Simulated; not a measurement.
# Magnetic state of NaNiO2 from several starts, part 2 of 2

Does NaNiO2 prefer parallel or opposed moments?

Plane-wave spin-polarised DFT; first run at PBEsol with U = 6 eV on Ni d; each input names its own settings.

So far, largest site moment (μB): step 2 (order 1, typed as ferro +) 1.24; step 3 (run 2 (antiferro q=(0,1/2,1/2) +−)) 1.24.

## Step 4: Start 3: antiferro q=(1/2,1/2,1/2) +− (continued)

Level of this step: PBEsol with U = 6 eV on Ni d; plane-wave spin-polarised DFT, collinear, default PAW files, self-consistent single point.

Site moment by atom:

| atom | site moment (μB) |
| --- | --- |
| Na1 | 0.00 |
| Na2 | 0.00 |
| Ni3 | 1.23 |
| Ni4 | -1.23 |
| O5 | 0.13 |
| O6 | -0.13 |
| O7 | -0.13 |
| O8 | 0.13 |

The run ends antiferromagnetic, with moments up to 1.23 μB, 2.31 meV an atom above the first run in free energy.

## Step 5: Order 4, typed as antiferro q=(0,0,1/2) +−

The density is converged from the given moments; the state reached depends on that start.

The shells start from the occupation matrices of the lowest run so far, in the hope that the orders share one orbital state.

This order needs a doubled cell of 8 atoms.

This run holds the same structure in another cell (a 10.890 → 5.445 Å, b 10.485 → 5.445 Å, c 10.485 → 10.890 Å, α 16.1 → 31.4°, β 15.7 → 31.4°, γ 15.7 → 31.4°).

input.yaml

```yaml
crystal:
  lattice:
    - [1.4725919176, 0.85020134, 5.1728483878]
    - [-1.4725919176, 0.85020134, 5.1728483878]
    - [0.0, -3.40080536, 10.3456967756]
  atoms:
    - { symbol: Na, position: [0.5, 0.5, 0.25] }
    - { symbol: Na, position: [0.5, 0.5, 0.75] }
    - { symbol: Ni, position: [0.0, 0.0, 0.0], spin: 2.0 }
    - { symbol: Ni, position: [0.0, 0.0, 0.5], spin: -2.0 }
    - { symbol: O, position: [0.26896567, 0.26896567, 0.134482835] }
    - { symbol: O, position: [0.26896567, 0.26896567, 0.634482835] }
    - { symbol: O, position: [0.73103433, 0.73103433, 0.365517165] }
    - { symbol: O, position: [0.73103433, 0.73103433, 0.865517165] }
magnetization:
  spin_polarized: true
kpoints:
  mp_grid: { grid: [10, 10, 5] }
hamiltonian:
  xc: pbesol
  hubbard:
    occupation_matrices:
      a1_more:
        matrix:
          - [0.9955, 0.0, 0.0, 0.0, 0.0]
          - [0.0, 0.9279, 0.0, 0.0, 0.0476]
          - [0.0, 0.0, 0.9279, 0.0476, 0.0]
          - [0.0, 0.0, 0.0476, 0.9601, 0.0]
          - [0.0, 0.0476, 0.0, 0.0, 0.9601]
      a1_less:
        matrix:
          - [0.9954, 0.0, 0.0, 0.0, 0.0]
          - [0.0, 0.5544, 0.0, 0.0, 0.353]
          - [0.0, 0.0, 0.5544, 0.353, 0.0]
          - [0.0, 0.0, 0.353, 0.7147, 0.0]
          - [0.0, 0.353, 0.0, 0.0, 0.7147]
    sites:
      - { site: 2, l: d, u_eff: 6.0, starting_ns: [{ spin: up, occupation_matrix: a1_more }, { spin: down, occupation_matrix: a1_less }] }
      - { site: 3, l: d, u_eff: 6.0, starting_ns: [{ spin: up, occupation_matrix: a1_less }, { spin: down, occupation_matrix: a1_more }] }
    projectors: ortho-atomic
scf:
  occupations: { method: fermi_dirac, width: 0.05 }
  lower_state_search: "off"
checkpoint:
  write: ground.run
  compress: false
  write_wavefunctions: false
  write_every: 100000
```

The run is started by

```
$ dft run input.yaml --threads 4 --pin off --max-ram 8192MiB --backend cpu --events-out ev --progress --plain --runs-dir out
```

Numbers of over 12 decimals in the logs are rounded to 6 here.

What it wrote:

```text
[...]
Crystal: 8 atoms, lattice volume = 77.717 Å³
Basis set: ecut = 420 eV, 1509 PW (Γ), FFT grids on a1−a2, a2, −a1−a2+a3
Bands: 50, of which v1, the nominal top of the filled ones, is band 39 counted from 1 (38 counted from 0)
Symmetry: 4 space group operations
[...]
k-points: 141 of 500
[...]
Starting moments: Σ|m| = 4 μB on 2 of 8 sites
[...]
Free energy (F): -16799.327165 eV
[...]
Internal energy: -16799.290191 eV  (E = F + TS)
E sigma→0 (E₀):  -16799.308678 eV
Entropy (-TS):   -0.036974 eV (-4.622 meV/atom)
Fermi energy:    9.355147 eV
[...]
--- Specified on-site occupations, and those of the state reported ---
  electrons in the specified blocks: 16.6102 specified, 16.6145 found
[...]
Occupation matrices written to <dir>
[key lines of the parts left out:]
SCF converged after 19 iterations
Magnetization: 0.0000 μB (39.0000 up, 39.0000 down)
```

Run time: 25 s. Hardware: 4 threads of Arm Neoverse N1, shared host; peak memory 1 GiB.

The run ends antiferromagnetic, with moments up to 1.24 μB, 12.0 meV an atom above the first run in free energy.

## Step 6: Energies of the orders

Lowest of the starts tried; no proof of the ground state. Ranking, by row:

| typed order | final state | order kept | energy over the lowest (meV an atom) | energy (meV a magnetic atom) | largest moment (μB) | net moment (μB a cell) | atoms |
| --- | --- | --- | --- | --- | --- | --- | --- |
| ferro + | ferromagnetic | yes | 0 | 0 | 1.237 | 1 | 4 |
| antiferro q=(1/2,1/2,1/2) +- | antiferromagnetic | yes | 2.311 | 9.243 | 1.233 | 0 | 8 |
| antiferro q=(0,1/2,1/2) +- | antiferromagnetic | yes | 11.17 | 44.68 | 1.241 | 0 | 8 |
| antiferro q=(0,0,1/2) +- | antiferromagnetic | yes | 12.02 | 48.09 | 1.238 | 0 | 8 |

## Step 7: Check by the couplings

Couplings from a run on the lowest state (constrained moments), for some of the shells:

| pair | distance (Å) | mean J (meV) | range within the shell (meV) |
| --- | --- | --- | --- |
| Ni–Ni | 2.95 | 4.39 | 0 |
| Ni–Ni | 5.10 | -0.120 | 0 |
| Ni–Ni | 5.45 | -0.00158 | 0 |
| Ni–Ni | 5.89 | 4.03 | 0 |
| Ni–Ni | 6.19 | 0.602 | 0 |
| Ni–Ni | 6.86 | 0.0857 | 0 |
| Ni–Ni | 7.79 | -0.0284 | 0 |
| Ni–Ni | 8.02 | -0.00342 | 0 |

With E = −Σ J e·e over ordered pairs, summed pair by pair out to 11.56 Å, the orders cost (meV a magnetic atom):

| typed order | self-consistent | from the couplings |
| --- | --- | --- |
| ferro + | 0.0 | 0.0 |
| antiferro q=(1/2,1/2,1/2) +- | 9.2 | 8.5 |
| antiferro q=(0,1/2,1/2) +- | 44.7 | 34.7 |
| antiferro q=(0,0,1/2) +- | 48.1 | 40.9 |

## Step 8: Outcome

- lowest state found: ferromagnetic (typed ferro +)
- largest site moment in that state: 1.24 μB
- net moment a cell in that state: 1 μB
- next state: antiferromagnetic, 9.24 meV a magnetic atom higher

**Reading.** Of the runs that finished, the ferromagnetic state from the start «ferro +» lies lowest, with moments up to 1.24 μB, 9.2 meV a magnetic atom below the next, an antiferromagnetic state. The moments on Ni change by no more than 1 % between the orders, so they keep their size. The couplings rank the orders as the self-consistent runs do; the largest miss is 9.95 meV, on an order at 44.7 meV. These are free energies at a smearing of 0.05 eV.

What this leaves open: Only free energies at a smearing of 0.05 eV are compared; with states at the Fermi level the differences shift at zero width. Only the starts of this study were tried, which is no proof of the ground state: further patterns and wavevectors are not in the ranking. The cell is a computed entry of a database, at its computed volume; whether it is the phase that this substance takes at low temperature was not checked, so the results belong to this structure alone. This state has no gap, for one spin at least. Whether the real crystal is a metal was not checked: correlation or a distortion that this level or cell lacks can open a gap in such compounds, and a U can create order in a metal.

[Logs and program files are shortened in this print: banners, set-up blocks, solver, clock and traceback lines can be left out without a mark of their own.]

[Logs are printed without paths, hosts, clocks, repeated set-up lines and the standing remarks that a program may print on its own settings, such as how far it seeks lower states.]

[Hosts, paths, dates, database ids (printed as entryN), source tags and the programs' standing remarks are cut or masked in the printed files.]

[Where a cell is said to come from a database of computed structures, the database is the Materials Project.]
